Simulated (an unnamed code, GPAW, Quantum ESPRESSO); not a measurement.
# AlFe: valence-band photoemission, part 2 of 3

What would valence photoemission of AlFe look like, and what sets its shape?

unnamed code, Quantum ESPRESSO 7.5 and GPAW 26.7.0; DFT, PBE, plane-wave PAW, default files, scalar-relativistic (the session's first sound run).

So far. Step 2 (Self-consistent run, DOS and bands): At this lattice the functional leaves a pressure of -6.0 GPa, which narrows the bands against the functional's own equilibrium. At the Fermi level the DOS is 2.31 states/eV a cell, and on the broadened curves Fe 3d holds 89 % of the total there.

**3. Without spin**

Switching spin off shows what the exchange splitting does.

input.yaml reads:

```yaml
crystal:
  lattice:
    - [2.91, 0.0, 0.0]
    - [0.0, 2.91, 0.0]
    - [0.0, 0.0, 2.91]
  atoms:
    - { symbol: Fe, position: [0.5, 0.5, 0.5] }
    - { symbol: Al, position: [0.0, 0.0, 0.0] }
kpoints:
  mp_grid: { grid: [14, 14, 14] }
  band_path:
    path:
      - [[0.0, 0.0, 0.0], [0.0, 0.5, 0.0], [0.5, 0.5, 0.0], [0.0, 0.0, 0.0], [0.5, 0.5, 0.5], [0.0, 0.5, 0.0]]
      - [[0.5, 0.5, 0.5], [0.5, 0.5, 0.0]]
    npoints: 15
scf:
  occupations: { method: fermi_dirac, width: 0.05 }
  n_extra_bands: 8
hamiltonian:
  xc: pbe
  pseudopotentials: { kind: paw }
output:
  forces: true
  stress: true
  dos:
    projected: true
    de: 0.05
    e_range: [-30, 12]
    nscf_kmesh: { grid: [22, 22, 22] }
  fatbands: true
```

Started as:

```bash
> dft run input.yaml --threads 4 --pin off --max-ram 8192MiB --backend cpu --events-out ev --progress --plain --runs-dir out
```

Elapsed: 1.8 s, on 4 threads of INTEL XEON PLATINUM 8581C at 2.10GHz (Emerald Rapids), shared host; peak memory 0.41 GiB; 5.9 s of CPU time.

This step gave:

```yaml
free_energy: -5018.5745 eV
energy_at_zero_smearing: -5018.5615 eV
smearing_term_ts: 0.02599 eV
fermi_energy: 13.34 eV
pressure: -6.956 GPa
share_of_occupied_states_in_no_projected_shell: 0.0141 of the occupied states in the window
dos_at_the_fermi_level: 3.103 states/eV/cell
```

The electronic bands at the labelled points (eV, zero at the Fermi level; # counts the bands kept):

| point | #2 | #3 | #4 | #5 | #6 | #7 | #8 | #9 |
| --- | --- | --- | --- | --- | --- | --- | --- | --- |
| Γ | -2.09 | -2.09 | 0.15 | 0.15 | 0.15 | 6.24 | 6.24 | 6.24 |
| 0.47 of the way | -2.50 | -1.82 | -0.33 | -0.33 | 0.21 | 2.51 | 7.57 | 7.57 |
| X | -5.75 | -1.46 | -0.80 | -0.80 | 0.28 | 1.21 | 8.61 | 10.88 |
| 0.47 of the way | -4.78 | -1.27 | -1.23 | -0.70 | -0.13 | 1.15 | 6.21 | 6.57 |
| M | -2.18 | -1.98 | -1.98 | -0.56 | -0.56 | 0.81 | 3.35 | 4.18 |
| 0.53 of the way | -2.16 | -2.08 | -0.82 | -0.31 | -0.17 | 2.69 | 4.17 | 8.80 |
| Γ | -2.09 | -2.09 | 0.15 | 0.15 | 0.15 | 6.24 | 6.24 | 6.24 |
| 0.47 of the way | -1.99 | -1.99 | -0.83 | -0.63 | -0.63 | 3.81 | 3.81 | 5.43 |
| R | -3.17 | -3.17 | 0.85 | 0.85 | 3.03 | 3.03 | 3.03 | 3.98 |
| 0.53 of the way | -3.96 | -1.97 | -0.90 | -0.56 | 0.09 | 1.25 | 6.63 | 7.05 |
| X | -5.75 | -1.46 | -0.80 | -0.80 | 0.28 | 1.21 | 8.61 | 10.88 |
| jump to R | -3.17 | -3.17 | 0.85 | 0.85 | 3.03 | 3.03 | 3.03 | 3.98 |
| 0.53 of the way | -2.69 | -2.69 | -1.14 | 0.83 | 0.83 | 0.83 | 3.34 | 4.16 |
| M | -2.18 | -1.98 | -1.98 | -0.56 | -0.56 | 0.81 | 3.35 | 4.18 |

Of the projections kept (Fe s, Fe d, Al s, Al p, not projected), the largest for each band there; the rest of the weight can lie on other orbitals:

| point | #2 | #3 | #4 | #5 | #6 | #7 | #8 | #9 |
| --- | --- | --- | --- | --- | --- | --- | --- | --- |
| Γ | Fe d 0.95 | Fe d 0.95 | Fe d 1.00 | Fe d 1.00 | Fe d 1.00 | Al p 0.96 | Al p 0.96 | Al p 0.96 |
| X | Al p 0.64 | Fe d 0.99 | Fe d 0.95 | Fe d 0.95 | Fe d 1.00 | Fe d 0.85 | not projected 1.00 | not projected 1.00 |
| M | Fe d 0.71 | Al p 0.97 | Al p 0.97 | Fe d 0.98 | Fe d 0.98 | Fe d 1.00 | Fe s 0.70 | Al s 0.60 |
| Γ | Fe d 0.95 | Fe d 0.95 | Fe d 1.00 | Fe d 1.00 | Fe d 1.00 | Al p 0.96 | Al p 0.96 | Al p 0.96 |
| R | Fe d 0.72 | Fe d 0.72 | Fe d 1.00 | Fe d 1.00 | not projected 1.00 | not projected 1.00 | not projected 1.00 | Al s 1.00 |
| X | Al p 0.64 | Fe d 0.99 | Fe d 0.95 | Fe d 0.95 | Fe d 1.00 | Fe d 0.85 | not projected 1.00 | not projected 1.00 |

The DOS has structure finer than the step of the table below, so its rows give means over 1 eV, whole bins alone (the curve runs from -11.6 to 11.9 eV). Peaks (eV: height): total -2.0: 3.25, -0.5: 6.51, 1.2: 2.86, 4.2: 1.25; Fe 3d -2.0: 2.17, -0.5: 5.98, 1.2: 2.31; Al 3p -3.0: 0.720, -2.0: 0.977, 1.2: 0.397, 6.7: 0.481; Al 3s -6.0: 0.213, 4.2: 0.404; Fe 4s -3.0: 0.106, 1.2: 0.0986, 3.9: 0.276, 7.6: 0.142.

* holds the states left over by the projection beside any projected weight of its own. Table of DOS by E, zero at the Fermi level; means over each step; values in states/eV/cell:

| E (eV) | total | Fe 3d | Al 3p | Al 3s | Fe 4s | Fe 4p* |
| --- | --- | --- | --- | --- | --- | --- |
| -11 | 0 | 0 | 0 | 0 | 0 | 0 |
| -10 | 0.0492 | 2.8e-5 | 0.00585 | 0.0185 | 0.0246 | 1.2e-4 |
| -9 | 0.175 | 8.7e-4 | 0.0477 | 0.0608 | 0.0645 | 0.00103 |
| -8 | 0.260 | 0.00488 | 0.0977 | 0.0878 | 0.0666 | 0.00259 |
| -7 | 0.346 | 0.0168 | 0.143 | 0.122 | 0.0601 | 0.00467 |
| -6 | 0.474 | 0.0534 | 0.179 | 0.189 | 0.0441 | 0.00792 |
| -5 | 0.617 | 0.171 | 0.215 | 0.188 | 0.0352 | 0.00812 |
| -4 | 0.592 | 0.204 | 0.239 | 0.0985 | 0.0438 | 0.00721 |
| -3 | 1.30 | 0.665 | 0.477 | 0.0756 | 0.0688 | 0.0164 |
| -2 | 2.00 | 1.42 | 0.506 | 0.0200 | 0.0116 | 0.0399 |
| -1 | 2.83 | 2.55 | 0.161 | 0.00638 | 0.0609 | 0.0502 |
| 0 | 3.13 | 2.85 | 0.170 | 0.00694 | 0.0280 | 0.0773 |
| 1 | 1.04 | 0.802 | 0.168 | 0.0132 | 0.0311 | 0.0308 |
| 2 | 0.775 | 0.413 | 0.246 | 0.0419 | 0.0224 | 0.0517 |
| 3 | 0.335 | 0.103 | 0.142 | 0.0231 | 0.0214 | 0.0449 |
| 4 | 0.925 | 0.214 | 0.174 | 0.219 | 0.201 | 0.117 |
| 5 | 0.896 | 0.157 | 0.266 | 0.261 | 0.103 | 0.109 |
| 6 | 0.866 | 0.103 | 0.361 | 0.189 | 0.0966 | 0.116 |
| 7 | 0.953 | 0.0856 | 0.469 | 0.108 | 0.118 | 0.173 |
| 8 | 0.884 | 0.0517 | 0.377 | 0.0640 | 0.137 | 0.255 |
| 9 | 0.757 | 0.0302 | 0.262 | 0.0486 | 0.101 | 0.315 |
| 10 | 1.04 | 0.0256 | 0.282 | 0.0389 | 0.0945 | 0.603 |
| 11 | 0.752 | 0.0143 | 0.194 | 0.0208 | 0.0636 | 0.460 |

Maxima picked by a test of local sharpness, so broad peaks and shoulders can be missing; peaks within 0.45 eV of a curve's cut are left out. Valence peaks, by row:

| photon energy (eV) | binding energy (eV) | height (% of the maximum within 13 eV) | main shell | its share (%) |
| --- | --- | --- | --- | --- |
| 21.2 | 4.6 | 5.071 | Fe 3d | 82.07 |
| 21.2 | 2.85 | 18.14 | Fe 3d | 93.23 |
| 21.2 | 1.95 | 34.9 | Fe 3d | 96.61 |
| 21.2 | 0.45 | 100 | Fe 3d | 99.3 |
| 100 | 4.6 | 4.631 | Fe 3d | 90.2 |
| 100 | 2.85 | 17.7 | Fe 3d | 95.89 |
| 100 | 1.95 | 34.55 | Fe 3d | 97.91 |
| 100 | 0.45 | 100 | Fe 3d | 99.65 |
| 1487 | 4.65 | 7.937 | Fe 3d | 51.39 |
| 1487 | 2.85 | 20.29 | Fe 3d | 82.09 |
| 1487 | 1.95 | 35.17 | Fe 3d | 94.42 |
| 1487 | 0.45 | 100 | Fe 3d | 97.81 |
| 9252 | 6 | 47.1 | Al 3s | 66.92 |
| 9252 | 4.85 | 45.05 | Al 3s | 67.06 |
| 9252 | 2.95 | 54.35 | Fe 4s | 49.41 |
| 9252 | 1.95 | 33.62 | Fe 3d | 71.88 |
| 9252 | 0.5 | 100 | Fe 3d | 70.64 |

Spectra as before, but with a recipe of its own (widths, and in some runs the light), which changes peak heights and what is resolved: Gaussian 0.15 eV, Lorentzian 0.05 eV plus 0.03 times the binding energy, unpolarised light, analyser at 54.7°, Fermi edge at 300 K; some photon energies differ too.

The two runs compared:

| quantity | this run | base run | difference |
| --- | --- | --- | --- |
| DOS at the Fermi level (states/eV/cell) | 3.103 | 2.3145 | 0.789 |

**4. A coarser DOS mesh**

A coarser mesh is cheaper; this run shows what it does to the DOS. The DOS is also smeared by Gaussians here, in place of tetrahedra.

input.yaml, the sections that differ from step 3:

```yaml
crystal:
  lattice:
    - [2.91, 0.0, 0.0]
    - [0.0, 2.91, 0.0]
    - [0.0, 0.0, 2.91]
  atoms:
    - { symbol: Fe, position: [0.5, 0.5, 0.5], spin: 3.0 }
    - { symbol: Al, position: [0.0, 0.0, 0.0] }
magnetization:
  spin_polarized: true
kpoints:
  mp_grid: { grid: [14, 14, 14] }
output:
  forces: true
  stress: true
  dos:
    projected: true
    de: 0.05
    e_range: [-30, 12]
    nscf_kmesh: { grid: [12, 12, 12] }
    method: { smearing: { sigma: 0.3, scheme: gaussian } }
# scf, hamiltonian: as in step 3
```

The job ended after 2.5 s (4 threads; peak memory 0.44 GiB).

Numbers from this step:

```yaml
free_energy: -5018.6127 eV
energy_at_zero_smearing: -5018.6027 eV
smearing_term_ts: 0.01994 eV
fermi_energy: 13.50 eV
pressure: -5.971 GPa
share_of_occupied_states_in_no_projected_shell: 0.0143 of the occupied states in the window
dos_at_the_fermi_level: 2.412 states/eV/cell
```

Maxima picked by a test of local sharpness, so broad peaks and shoulders can be missing; peaks within 0.45 eV of a curve's cut are left out. Valence peaks, by row:

| photon energy (eV) | binding energy (eV) | height (% of the maximum within 13 eV) | main shell | its share (%) |
| --- | --- | --- | --- | --- |
| 21.2 | 0.8 | 100 | Fe 3d | 98.39 |
| 150 | 0.8 | 100 | Fe 3d | 99.45 |
| 1487 | 4.75 | 16.11 | Al 3s | 44.47 |
| 1487 | 0.8 | 100 | Fe 3d | 96.25 |
| 2984 | 5.6 | 33.54 | Al 3s | 69.3 |
| 2984 | 0.8 | 100 | Fe 3d | 89.16 |
| 5415 | 5.7 | 72.23 | Al 3s | 71.39 |
| 5415 | 3.15 | 66.87 | Fe 4s | 40.04 |
| 5415 | 0.85 | 100 | Fe 3d | 72.65 |

Spectra as before, but with a recipe of its own (widths, and in some runs the light), which changes peak heights and what is resolved: Gaussian 0.45 eV, Lorentzian 0.1 eV plus 0.03 times the binding energy, linear light, analyser at 10°, Fermi edge at 300 K; some photon energies differ too.

Side by side:

| quantity | this run | base run | difference |
| --- | --- | --- | --- |
| DOS at the Fermi level (states/eV/cell) | 2.4123 | 2.3145 | 0.0978 |

**5. The same cell in Quantum ESPRESSO**

This step: DFT, PBE, plane waves, ultrasoft GBRV pseudopotentials, scalar-relativistic (Quantum ESPRESSO 7.5).

The main run's cell is run in Quantum ESPRESSO, with other potentials, to see which digits hang on the program.

scf.in reads:

```
&control
  calculation = 'scf'
  prefix = 'pes'
  outdir = './tmp'
  pseudo_dir = './pp'
  tprnfor = .true.
  tstress = .true.
/
&system
  ibrav = 0
  nat = 2
  ntyp = 2
  ecutwfc = 40.0
  ecutrho = 200.0
  occupations = 'smearing'
  nbnd = 19
  smearing = 'fd'
  degauss = 0.00367
  nspin = 2
  starting_magnetization(1) = 0.188
/
&electrons
  conv_thr = 2e-09
  mixing_beta = 0.3
  electron_maxstep = 120
/
ATOMIC_SPECIES
Fe 55.8450 fe_pbe_v1.5.uspp.F.UPF
Al 26.9815 al_pbe_v1.uspp.F.UPF
CELL_PARAMETERS angstrom
 2.910000000 0.000000000 0.000000000
 0.000000000 2.910000000 0.000000000
 0.000000000 0.000000000 2.910000000
ATOMIC_POSITIONS crystal
Fe 0.500000000 0.500000000 0.500000000
Al 0.000000000 0.000000000 0.000000000
K_POINTS automatic
14 14 14 0 0 0
```

Started as:

```bash
> OMP_NUM_THREADS=1 mpirun -n 4 pw.x -nk 4 -in scf.in > scf.out
```

Numbers from this step:

```
free energy            : -3497.9889 eV
Fermi energy           : 13.34 eV
pressure               : -5.8 GPa
absolute magnetization : 0.86 μB
magnetization          : 0.72 μB
site moments           : 0.7756, -0.0345 μB
```

The cell carries a net spin moment of 0.72 μB and an absolute one of 0.86 μB.

**6. Quantum ESPRESSO: denser mesh**

The levels for the density of states are solved on the fixed potential, without another SCF cycle.

nscf.in, as its differences from scf.in of step 5:

```diff
@@ -1,3 +1,3 @@
 &control
-  calculation = 'scf'
+  calculation = 'nscf'
   prefix = 'pes'
@@ -5,4 +5,3 @@
   pseudo_dir = './pp'
-  tprnfor = .true.
-  tstress = .true.
+  verbosity = 'high'
 /
@@ -25,2 +24,3 @@
   electron_maxstep = 120
+  diago_full_acc = .true.
 /
@@ -37,2 +37,2 @@
 K_POINTS automatic
-14 14 14 0 0 0
+20 20 20 0 0 0
```

Started as:

```bash
> OMP_NUM_THREADS=1 mpirun -n 4 pw.x -nk 4 -in nscf.in > nscf.out
```

**7. Projected DOS and spectra**

projwfc.x splits the states by atom and shell, which the spectra need, since each shell has its own cross section.

projwfc.in reads:

```
&projwfc
  prefix = 'pes'
  outdir = './tmp'
  filpdos = 'pes'
  ngauss = 0
  degauss = 0.00735
  DeltaE = 0.05
  Emin = -16.66
  Emax = 25.34
/
```

Started as:

```bash
> OMP_NUM_THREADS=1 mpirun -n 4 projwfc.x -nk 4 -in projwfc.in > projwfc.out
```

Numbers from this step:

| Quantity | Value |
| --- | --- |
| share of occupied states in no projected shell | 0.0148 of the occupied states in the window |
| DOS at the Fermi level | 2.329 states/eV/cell |

This run's widths, added to any smearing of the DOS itself: Gaussian 0.35 eV, Lorentzian 0.2 eV plus 0.05 an eV of depth. The intensity by binding energy, zero at the Fermi level; values in % of the maximum within 13 eV:

| binding energy (eV) | 21.2 eV | 60 eV | 1253.6 eV | 1486.7 eV | 5950 eV |
| --- | --- | --- | --- | --- | --- |
| -1.0 | 2.63 | 2.59 | 2.66 | 2.68 | 3.23 |
| -0.5 | 6.44 | 6.39 | 6.46 | 6.48 | 6.96 |
| 0.0 | 46.4 | 46.3 | 46.2 | 46.2 | 44.2 |
| 0.5 | 92.0 | 92.0 | 92.0 | 91.9 | 90.0 |
| 1.0 | 97.0 | 97.0 | 97.1 | 97.2 | 98.9 |
| 1.5 | 65.1 | 64.6 | 65.4 | 65.6 | 72.4 |
| 2.0 | 49.2 | 47.9 | 49.2 | 49.6 | 55.5 |
| 2.5 | 37.9 | 36.2 | 38.4 | 39.1 | 54.3 |
| 3.0 | 27.2 | 25.3 | 29.0 | 30.4 | 67.0 |
| 3.5 | 17.2 | 15.2 | 19.4 | 20.9 | 64.0 |
| 4.0 | 10.9 | 8.87 | 13.0 | 14.5 | 56.0 |
| 4.5 | 10.1 | 7.50 | 12.6 | 14.3 | 61.8 |
| 5.0 | 9.95 | 6.65 | 12.8 | 14.9 | 69.7 |
| 5.5 | 8.18 | 4.76 | 10.8 | 12.8 | 65.5 |
| 6.0 | 6.55 | 3.27 | 8.95 | 10.8 | 60.2 |
| 6.5 | 5.17 | 2.36 | 7.41 | 9.08 | 54.9 |
| 7.0 | 4.15 | 1.80 | 6.26 | 7.76 | 50.1 |
| 7.5 | 3.46 | 1.44 | 5.48 | 6.86 | 46.7 |
| 8.0 | 2.92 | 1.18 | 4.86 | 6.13 | 43.5 |
| 8.5 | 2.47 | 0.975 | 4.31 | 5.47 | 40.2 |
| 9.0 | 2.06 | 0.806 | 3.77 | 4.81 | 36.4 |
| 9.5 | 1.64 | 0.643 | 3.12 | 4.00 | 31.0 |
| 10.0 | 1.12 | 0.459 | 2.17 | 2.77 | 21.6 |
| 10.5 | 0.589 | 0.280 | 1.06 | 1.34 | 9.85 |
| 11.0 | 0.344 | 0.194 | 0.553 | 0.679 | 4.51 |
| 11.5 | - | 0.156 | 0.374 | 0.450 | 2.74 |

Spectra as before, but with a recipe of its own (widths, and in some runs the light), which changes peak heights and what is resolved: Gaussian 0.35 eV, Lorentzian 0.2 eV plus 0.05 times the binding energy, linear light, analyser at 10°, Fermi edge at 300 K; some photon energies differ too.

**8. Quantum ESPRESSO: bands**

The bands are solved at chosen points on the fixed potential.

bands.in, as its differences from nscf.in of step 6:

```diff
@@ -1,3 +1,3 @@
 &control
-  calculation = 'nscf'
+  calculation = 'bands'
   prefix = 'pes'
@@ -36,3 +36,12 @@
 Al 0.000000000 0.000000000 0.000000000
-K_POINTS automatic
-20 20 20 0 0 0
+K_POINTS crystal
+92
+ 0.00000000 0.00000000 0.00000000 1
+ 0.00000000 0.03333333 0.00000000 1
+ 0.00000000 0.06666667 0.00000000 1
+ 0.00000000 0.10000000 0.00000000 1
+ 0.00000000 0.13333333 0.00000000 1
+ 0.00000000 0.16666667 0.00000000 1
+ ! [... 84 more points ...]
+ 0.50000000 0.50000000 0.03333333 1
+ 0.50000000 0.50000000 0.00000000 1
```

Started as:

```bash
> OMP_NUM_THREADS=1 mpirun -n 4 pw.x -nk 4 -in bands.in > bands.out
```

Electronic bands along the path, in eV, zero at the Fermi level; # counts the bands kept:

| point | up #4 | up #5 | up #6 | up #7 | down #4 | down #5 | down #6 | down #7 |
| --- | --- | --- | --- | --- | --- | --- | --- | --- |
| Γ | -0.44 | -0.44 | -0.44 | 6.03 | 0.43 | 0.43 | 0.43 | 6.04 |
| 0.47 of the way | -0.89 | -0.89 | -0.39 | 2.18 | -0.10 | -0.10 | 0.48 | 2.48 |
| X | -1.35 | -1.35 | -0.33 | 0.73 | -0.60 | -0.60 | 0.55 | 1.35 |
| 0.47 of the way | -1.66 | -1.25 | -0.71 | 0.68 | -1.16 | -0.48 | 0.13 | 1.29 |
| M | -2.17 | -1.11 | -1.11 | 0.31 | -2.15 | -0.32 | -0.32 | 0.98 |
| 0.53 of the way | -1.32 | -0.88 | -0.74 | 2.37 | -0.66 | -0.08 | 0.09 | 2.67 |
| Γ | -0.44 | -0.44 | -0.44 | 6.03 | 0.43 | 0.43 | 0.43 | 6.04 |
| 0.47 of the way | -1.33 | -1.14 | -1.14 | 3.49 | -0.68 | -0.45 | -0.45 | 3.81 |
| R | 0.35 | 0.35 | 2.87 | 2.87 | 1.02 | 1.02 | 2.93 | 2.93 |
| 0.53 of the way | -1.32 | -1.08 | -0.37 | 0.78 | -0.80 | -0.35 | 0.22 | 1.40 |
| X | -1.35 | -1.35 | -0.33 | 0.73 | -0.60 | -0.60 | 0.55 | 1.35 |
| jump to R | 0.35 | 0.35 | 2.87 | 2.87 | 1.02 | 1.02 | 2.93 | 2.93 |
| 0.53 of the way | -1.50 | 0.33 | 0.48 | 0.48 | -1.09 | 0.89 | 0.89 | 1.00 |
| M | -2.17 | -1.11 | -1.11 | 0.31 | -2.15 | -0.32 | -0.32 | 0.98 |

Of the bands kept, 6 cross the Fermi level on this path, both spins counted.

**9. The same cell in GPAW**

This step: DFT, PBE, PAW datasets of GPAW, plane waves, scalar-relativistic (GPAW 26.7.0).

GPAW, with its own PAW datasets and plane waves, is a further check on the main run's cell.

run.py reads:

```python
import json
import numpy as np
from ase import Atoms
from ase.parallel import paropen
from gpaw import GPAW, PW, FermiDirac, Mixer, MixerDif, setup_paths

atoms = Atoms(['Fe', 'Al'],
              cell=[[2.91, 0.0, 0.0], [0.0, 2.91, 0.0], [0.0, 0.0, 2.91]],
              scaled_positions=[[0.5, 0.5, 0.5], [0.0, 0.0, 0.0]],
              pbc=(True, True, True),
              magmoms=[3.0, 0.0])
params = dict(mode=PW(420),
              xc='PBE',
              kpts={'size': (14, 14, 14), 'gamma': True},
              occupations=FermiDirac(0.05),
              nbands=-8,
              maxiter=200,
              txt='gs.txt',
              mixer=MixerDif(0.05, 8, 80))
atoms.calc = calc = GPAW(**params)
atoms.get_potential_energy()
ef = calc.get_fermi_level()
nk, ns = len(calc.get_ibz_k_points()), calc.get_number_of_spins()
out = dict(free=atoms.get_potential_energy(force_consistent=True), ef=ef, nel=calc.get_number_of_electrons(), cell=atoms.cell[:], frac=atoms.get_scaled_positions(wrap=False),
           eig=[[calc.get_eigenvalues(k, s) for k in range(nk)] for s in range(ns)], forces=atoms.get_forces(apply_constraint=False), moments=atoms.get_magnetic_moments())
dense = calc.fixed_density(kpts={'size': (18, 18, 18), 'gamma': True}, txt='dos.txt')
out['eig_dense'] = [[dense.get_eigenvalues(k, s) for k in range(len(dense.get_ibz_k_points()))] for s in range(ns)]
dos = dense.dos(shift_fermi_level=False)
e = ef + np.arange(-30, 12, 0.05)
out['e'], out['dos'] = e - ef, dos.raw_dos(e, width=0.1)
kpts = [[0.0, 0.0, 0.0], [0.0, 0.033333, 0.0], [0.0, 0.066667, 0.0], [0.0, 0.1, 0.0], ..., [0.5, 0.5, 0.0]]  # list cut here
bands = calc.fixed_density(kpts=kpts, symmetry='off', txt='bands.txt', convergence={'bands': -2})
out['band_e'] = [[bands.get_eigenvalues(k, s) for k in range(len(kpts))] for s in range(ns)]
with paropen('out.json', 'w') as f:
    json.dump(out, f, default=lambda a: a.tolist())
```

Started as:

```bash
> OMP_NUM_THREADS=1 mpirun -n 4 gpaw python run.py > run.log
```

Numbers from this step:

* free energy: -13.30 eV
* Fermi energy: 9.100 eV
* site moments: 0.737, -0.028 μB
* absolute magnetization: 0.7653 μB
* DOS at the Fermi level: 2.13 states/eV/cell

(Part 2 of 3 ends here.)

[Logs are printed without paths, hosts, clocks, repeated set-up lines and the standing remarks that a program may print on its own settings, such as how far it seeks lower states.]

[Hosts, paths, dates, database ids (printed as entryN), source tags and the programs' standing remarks are cut or masked in the printed files.]

[Maps of the electrostatic potential energy from the unnamed code leave out the sawtooth potential of an applied field or a dipole correction, so their vacuum need not be flat; work functions include it.]

[Peak lists hold at most the 14 tallest peaks of each spectrum; further lines can be left out.]
